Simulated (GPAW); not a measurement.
Two runs on Rb2Te (Fm-3m).

The structure is cubic, space group Fm-3m (No. 225). The conventional cell has a = 8.562 Å, b = 8.562 Å, c = 8.562 Å, α = 90.00°, β = 90.00°, γ = 90.00°. Rb has 4 Te at 3.71 Å nearest. Nearest to Te lie 8 Rb at 3.71 Å. Farther neighbours and most contacts between anions are not listed.

```xyz
3
Lattice="0.0000 4.2811 4.2811 4.2811 0.0000 4.2811 4.2811 4.2811 0.0000" Properties=species:S:1:pos:R:3 pbc="T T T"
Rb    2.1406    2.1406    2.1406
Rb    6.4217    6.4217    6.4217
Te    0.0000    0.0000    0.0000
```

The cell and positions are those that the Materials Project relaxed with its own functionals (PBE, PBE+U or r2SCAN), kept fixed. Spin-orbit coupling is left out unless a run names it.

The first (GPAW, G0W0 on LDA, PAW, 2×2×2 mesh, 245 bands, screening to 78 eV, Godby-Needs plasmon pole) moved the gap on the mesh from 1.65 eV to 3.13 eV.

**Question.** What gap does the second give (GPAW, one-shot Hartree-Fock on LDA, PAW, 2×2×2 mesh, static)?

7.65 eV, that is +4.52 eV from the first. Without screening, exchange opens the gap far too much.

The 2×2×2 mesh is coarse for this cell, which bears on the long-range parts of exchange and screening.

Measured cost of this study's runs, whether or not they are used above (GPAW, Rb2Te, 3 atoms, cutoff 450 eV), on shared hosts:

| run | level | k-mesh | bands | screening cutoff | frequencies | hardware | wall time |
| --- | --- | --- | --- | --- | --- | --- | --- |
| SCF | LDA | 6×6×6 | – | – | – | 4 MPI ranks of Arm Neoverse V2 | 6.9 s |
| states at fixed density | LDA | 2×2×2 | 538 | – | – | 3 MPI ranks of Arm Neoverse V2 | 36 s |
| G0W0 | LDA | 2×2×2 | 245 | 78 eV | plasmon pole | 4 MPI ranks of Arm Neoverse V2 | 18 s |
| hybrid levels | Hartree-Fock on LDA | 2×2×2 | – | – | – | 4 MPI ranks of Arm Neoverse V2 | 2.4 s |

Each time is that of one step. Some steps read the files of earlier runs, which need not all be listed here.

[Paths, hosts, dates, memory and timing lines, banners, echoed tables and standing remarks are left out of the program output.]

[Logs are printed without paths, hosts, clocks, repeated set-up lines and the standing remarks that a program may print on its own settings, such as how far it seeks lower states.]

[Runs of the session that timed out or met a known fault of the program may be left out.]

[Hosts, paths, dates, database ids (printed as entryN), source tags and the programs' standing remarks are cut or masked in the printed files.]
